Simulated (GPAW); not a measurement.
# Energy-loss spectra of Ga3Sb at finite momentum

What would EELS show for Ga3Sb at finite q?

Main program and level: GPAW 26.7.0; DFT, RPBE, plane-wave PAW (GPAW data sets), scalar-relativistic, RPA, finite momentum transfer.

**1. The starting structure**

The structure is tetragonal, space group I4/mmm (No. 139). Conventional cell: a = 4.318 Å, b = 4.318 Å, c = 9.521 Å, α = 90.00°, β = 90.00°, γ = 90.00°. Nearest to Sb lie 12 Ga at 3.05 to 3.21 Å. Ga has 4 Sb at 3.05 Å and 8 Ga at 3.21 Å nearest. Nearest to Ga lie 8 Ga at 3.05 to 3.21 Å and 4 Sb at 3.21 Å. Farther neighbours are not listed.

**2. Ground state**

The self-consistent density comes first; it also tells whether there is a gap, which decides the occupations and the need for a Drude term.

This step: DFT, RPBE, plane-wave PAW (GPAW data sets), scalar-relativistic, ground state (GPAW 26.7.0).

Contents of gs.py:

```python
from ase import Atoms
from ase.dft.bandgap import bandgap
from gpaw import GPAW, PW, FermiDirac

atoms = Atoms(['Sb', 'Ga', 'Ga', 'Ga'],
              cell=[[-2.158799000000, 2.158799000000, 4.760484000000],
                    [2.158799000000, -2.158799000000, 4.760484000000],
                    [2.158799000000, 2.158799000000, -4.760484000000]],
              scaled_positions=[[0.000000000000, 0.000000000000, 0.000000000000],
                                [0.500000000000, 0.500000000000, 0.000000000000],
                                [0.250000000000, 0.750000000000, 0.500000000000],
                                [0.750000000000, 0.250000000000, 0.500000000000]],
              pbc=[True, True, True])
atoms.calc = GPAW(mode=PW(500), xc='RPBE', kpts={'size': (7, 7, 7), 'gamma': True},
                  occupations=FermiDirac(0.05), maxiter=150, txt='gs.txt')
print('energy (eV)', atoms.get_potential_energy())
print('Fermi level (eV)', atoms.calc.get_fermi_level())
print('valence electrons', atoms.calc.get_number_of_electrons())
print('gap (eV)', bandgap(atoms.calc, output=None)[0])
print('direct gap (eV)', bandgap(atoms.calc, direct=True, output=None)[0])
atoms.calc.write('gs.gpw')
```

Command:

```console
> OMP_NUM_THREADS=1 python gs.py
```

Numbers of over 12 decimals in the logs are rounded to 6 here.

Output:

```text
__  _  _
 | _ |_)|_||  |
 |__||  | ||/\| - 26.7.0

Versions:
  Python: 3.12.14
  ASE:    3.29.0
  Numpy:  2.5.5
  Scipy:  1.18.1
  Libxc:  7.0.0

Input parameters:
  mode=PW(ecut=500.0),
  kpts=MonkhorstPack(size=(7, 7, 7), gamma=True),
  maxiter=150,
  occupations=Occupations(name='fermi-dirac', width=0.05, fixmagmom=False),
  xc=XC(name='RPBE')

Diagonalizing LCAO Hamiltonian
Converting LCAO to pw mode

       Ga

[...]
| band index |      eig [eV] | occ [0-2] |
|          0 |       -22.818 |     2.000 |
|        ... |               |           |
|          6 |         0.968 |     2.000 |
|          7 |         2.500 |     2.000 |
[...]
|         17 |        10.841 |     0.000 |
|         18 |        14.286 |     0.000 |

No gap
No difference between direct/indirect transitions

--- standard output ---
energy (eV) -11.483039
Fermi level (eV) 6.264674
valence electrons 24.0
gap (eV) 0.0
direct gap (eV) 0.0
[key lines of the parts left out:]
Converged in 9 steps
Free energy:     -11.489732
dipole moment: (-13.340640, -13.340640, -4.910237)  # |e|*Ang
```

It took 30 s on 1 thread of Intel Xeon Platinum 8488C (Sapphire Rapids), shared host; peak memory 0.21 GiB.

This step gave:

```
energy       : -11.48 eV
Fermi energy : 6.265 eV
electrons    : 24
```

There are states at the Fermi level within the smearing, so the occupations stay smeared.

**3. Bands for the response**

At the fixed density, many empty bands are solved on the mesh of the response, since the spectrum sums over them.

This step: DFT, RPBE, plane-wave PAW (GPAW data sets), scalar-relativistic, bands at fixed density (GPAW 26.7.0).

Contents of nscf.py:

```python
from ase.dft.bandgap import bandgap
from gpaw import GPAW, FermiDirac

calc = GPAW('gs.gpw').fixed_density(kpts={'size': (10, 10, 10), 'gamma': True}, nbands=61, convergence={'bands': 55},
                                    occupations=FermiDirac(0.05), txt='nscf.txt')
print('gap (eV)', bandgap(calc, output=None)[0])
print('direct gap (eV)', bandgap(calc, direct=True, output=None)[0])
print('top band over the Fermi level (eV)', min(calc.get_eigenvalues(kpt=k)[54] for k in range(len(calc.get_ibz_k_points()))) - calc.get_fermi_level())
calc.write('full.gpw', mode='all')
```

Command:

```console
> OMP_NUM_THREADS=1 python nscf.py
```

Output:

```text
Diagonalizing LCAO Hamiltonian
Converting LCAO to pw mode
convergence criteria:
- Maximum integral of absolute [eigenst]ate change: 4e-08 eV^2 / valence electron
maximum number of iterations: 150

SCF iterations
|iter     |      energy | eigst |  dens |
|iter:   1||             | +3.70 |       |
|iter:   2||             | +2.35 |       |
|iter:   3||             | +1.38 |       |
[...]
|iter:  11||             | -6.22 |       |
|iter:  12||             | -7.01 |       |
|iter:  13||             | -7.52c|       |
SCF steps: 13
  __  _  _
 | _ |_)|_||  |
 |__||  | ||/\| - 26.7.0

Versions:
  Python: 3.12.14
  ASE:    3.29.0
  Numpy:  2.5.5
  Scipy:  1.18.1
  Libxc:  7.0.0

Input parameters:
  mode=PW(ecut=500.0),
  convergence={'bands': 55},
  gpts=array([30, 30, 30]),
  kpts=MonkhorstPack(size=(10, 10, 10), gamma=True),
  maxiter=150,
  nbands=61,
  occupations=Occupations(name='fermi-dirac', width=0.05, fixmagmom=False),
  parallel={},
  xc=XC(name='RPBE')

--- standard output ---
gap (eV) 0.0
direct gap (eV) 0.0
top band over the Fermi level (eV) 25.995891
```

It took 4.9 min on 1 thread; peak memory 0.46 GiB.

**4. Loss at finite momentum**

The inverse dielectric function at finite momentum is what electrons and inelastic X-rays measure.

This step: DFT, RPBE, plane-wave PAW (GPAW data sets), scalar-relativistic, RPA, finite momentum transfer (GPAW 26.7.0).

Contents of eels.py:

```python
import numpy as np
from gpaw.response.df import DielectricFunction

df = DielectricFunction('full.gpw', frequencies={'type': 'nonlinear', 'domega0': 0.03, 'omega2': 8},
                        ecut=30,
                        eta=0.2,
                        nbands=55,
                        txt='df.txt')
for i, q_c in enumerate([[0.0000000000, 0.0000000000, 0.1000000000], [0.0000000000, 0.0000000000, 0.2000000000], [0.0000000000, 0.0000000000, 0.5000000000]]):
    df.get_eels_spectrum(xc='RPA', q_c=np.array(q_c), filename=f'eels_{i}.csv')
```

Command:

```console
> OMP_NUM_THREADS=1 python eels.py
```

Output:

```text
Using integrator: PointIntegrator
NonLinearFrequencyDescriptor(from 0.000 to 57.539 eV, 483 points)
Nonperiodic BCs:  [False False False]
Using integrator: PointIntegrator
NonLinearFrequencyDescriptor(from 0.000 to 57.539 eV, 483 points)
Nonperiodic BCs:  [False False False]
Using integrator: PointIntegrator

Calculating chi0 body with:
    Ground state adapter containing:
    Number of spins: 1
    Number of kpoints: 1000
    Number of irreducible kpoints: 102
    Number of completely occupied states: 9
    Number of partially occupied states: 14

    Linear response parametrization:
    q_c: [0.0, 0.0, 0.1]
    Number of frequency points: 483
    Planewave cutoff: 30.0
    Number of bands: 55
    Number of planewaves: 35
    Broadening (eta): 0.2

Integrating chi0 body.

Symmetries of q_c:
    Direct symmetries (Uq -> q): 4
    Indirect symmetries (TUq -> q): 0
In total 4 allowed symmetries.

305 groups of equivalent kpoints. 69.5% reduction.

Integral kind: spectral function
```

The job ended after 3.2 min (1 thread; peak memory 0.3 GiB).

Read-outs, printed or worked out from the files:

- centre of weight of the strongest loss peak in the window: 14.90 eV

The momentum lies along (0.71, 0.71, 0.00); shown as far as the bands summed reach, 26 eV; sum at mesh points, not converged in k. Loss function −Im 1/ε(q,E) against energy loss; read off at these points:

| energy loss (eV) | q = 0.21 Å⁻¹ | q = 0.41 Å⁻¹ | q = 1.03 Å⁻¹ |
| --- | --- | --- | --- |
| 0.0 | 0 | 0 | 0 |
| 1.0 | 0.0101 | 0.0139 | 0.0186 |
| 2.0 | 0.0165 | 0.0298 | 0.0492 |
| 3.0 | 0.0256 | 0.0417 | 0.0833 |
| 4.0 | 0.0334 | 0.0495 | 0.0987 |
| 5.0 | 0.0412 | 0.0614 | 0.124 |
| 6.0 | 0.0508 | 0.0601 | 0.144 |
| 7.0 | 0.0657 | 0.0643 | 0.173 |
| 8.0 | 0.0897 | 0.0870 | 0.209 |
| 9.0 | 0.136 | 0.149 | 0.237 |
| 10.0 | 0.223 | 0.237 | 0.239 |
| 11.0 | 0.386 | 0.310 | 0.283 |
| 12.0 | 0.703 | 0.563 | 0.539 |
| 13.0 | 1.42 | 0.893 | 0.831 |
| 14.0 | 3.97 | 2.41 | 0.451 |
| 14.9 | 8.24 | 5.75 | 0.476 |
| 15.0 | 8.04 | 6.07 | 0.480 |
| 15.4 | 6.00 | 7.52 | 0.597 |
| 16.0 | 3.37 | 5.47 | 0.619 |
| 17.0 | 1.27 | 1.86 | 1.08 |
| 18.0 | 0.617 | 0.859 | 2.35 |
| 19.0 | 0.394 | 0.474 | 4.41 |
| 20.0 | 0.252 | 0.302 | 2.63 |
| 21.0 | 0.162 | 0.189 | 1.08 |
| 22.0 | 0.128 | 0.137 | 0.582 |
| 23.0 | 0.103 | 0.119 | 0.333 |
| 24.0 | 0.0842 | 0.0945 | 0.221 |
| 25.0 | 0.0621 | 0.0660 | 0.158 |

The loss function −Im 1/ε(q,E) (q = 0.21 Å⁻¹) has its highest peak at 14.9 eV.

**5. Results**

```
centre of weight of the strongest loss peak in the window (loss at finite momentum, q = 0.21 per Å) : 14.9 eV
```

What this shows: At q = 0.21 Å⁻¹ the loss function has distinct maxima near 14.9 eV. Heights and fine structure depend on the k-mesh and the broadening typed. Spin-orbit coupling is left out although heavy atoms are present. The window ends at 26 eV, and stronger loss can lie above it. 

[Machine, clock and banner lines and Python warnings are left out of the logs.]

[Logs are printed without paths, hosts, clocks, repeated set-up lines and the standing remarks that a program may print on its own settings, such as how far it seeks lower states.]

[Hosts, paths, dates, database ids (printed as entryN), source tags and the programs' standing remarks are cut or masked in the printed files.]
